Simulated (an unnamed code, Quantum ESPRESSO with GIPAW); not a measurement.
# From a shielding tensor to span, skew and asymmetry: 19F in BaYF5

A GIPAW calculation (PBEsol, plane-wave PAW, Quantum ESPRESSO with GIPAW in a patched development version; no macroscopic shape term) gives this shielding tensor, in ppm and Cartesian axes, for one F site of BaYF5 (atom 4; bound to Y2Ba2; site symmetry 2mm):

```
    114.37        0.00        0.00
      0.00      187.76        0.00
      0.00        0.00      149.50
```

The cell is the P4/mmm form of a database entry, atoms relaxed, static and at 0 K, with no spin-orbit coupling beside its heavy atoms.

To turn shieldings into shifts, lines fitted to measured solids are used. 19F: δ = (90.6 − σ) / 1.258, zero at CFCl3, fitted to 14 measured values, from BaF2, BaLiF3, CdF2, InF3, K3YF6, KF, LiF, MgF2 and NaF and others, with a scatter of 7.1 ppm r.m.s. (CaF2, LaF3 and ScF3 fall off this line, as semilocal functionals put their cations' empty d or f shells too low, and are left out), on σ without the shape term. Kinds of site that fitted badly were split off after the misses were seen, so the scatter is that of the points kept.

**Task.** Find the isotropic shielding, the principal values, span and skew, and the reduced anisotropy and asymmetry, and turn them into shifts.

1. The isotropic value is a third of the trace: (114.37 + 187.76 + 149.50) / 3 = 150.5 ppm.

2. Line positions depend to first order on the symmetric part alone, (σ + σᵀ)/2, which here differs from the tensor by rounding at most. Less the isotropic value it is

```
    -36.17        0.00        0.00
      0.00       37.22        0.00
      0.00        0.00       -1.04
```

3. For this traceless matrix D, let p = tr(D²)/6 = 449.1 and q = det(D)/2 = 702.3. With φ = arccos(q / p^(3/2)) / 3 = 28.59°, the eigenvalues are 2√p cos(φ + 120°·m): 37.2, -1.0 and -36.2. So σ11 = 114.4, σ22 = 149.5 and σ33 = 187.8 ppm.

4. Span Ω = σ33 − σ11 = 73.4 ppm. Skew κ = 3(σ_iso − σ22)/Ω = 0.04.

5. In the Haeberlen order, zz is the value farthest from σ_iso (187.8), yy the nearest (149.5). The reduced anisotropy is σ_zz − σ_iso = 37.2 ppm and η = (σ_yy − σ_xx)/(σ_zz − σ_iso) = 0.94.

6. On the shift scale δ = (90.6 − σ) / 1.258: δ_iso = -47.7 ppm, δ11 = -18.9, δ22 = -46.9, δ33 = -77.3 ppm. From the shielding alone, a static powder pattern of a rigid site has its edges at δ11 and δ33 and its peak at δ22; dipolar couplings among these abundant spins would blur it. The line's scatter, 7.1 ppm, is the least error to expect on δ_iso. The slope was fitted to isotropic values, so its use on principal values is an assumption.

Measured cost of this study's runs, whether or not they are used above (PBEsol, BaYF5, 7 atoms, k-mesh 4×4×2, cutoff 55 Ry), all on 4 MPI ranks of Arm Neoverse V2, shared host:

| program | run | wall time |
| --- | --- | --- |
| Quantum ESPRESSO's pw.x | SCF | 13 s |
| Quantum ESPRESSO's gipaw.x | NMR shieldings | 43 s |

Each time is that of one step. Some steps read the files of earlier runs, which need not all be listed here.

[Banner, clock, file and message-heading lines were taken out of the pw.x and gipaw.x logs.]

[Logs are printed without paths, hosts, clocks, repeated set-up lines and the standing remarks that a program may print on its own settings, such as how far it seeks lower states.]

[Hosts, paths, dates, database ids (printed as entryN), source tags and the programs' standing remarks are cut or masked in the printed files.]

[This study's Quantum ESPRESSO runs used a patched development version (8.0dev).]
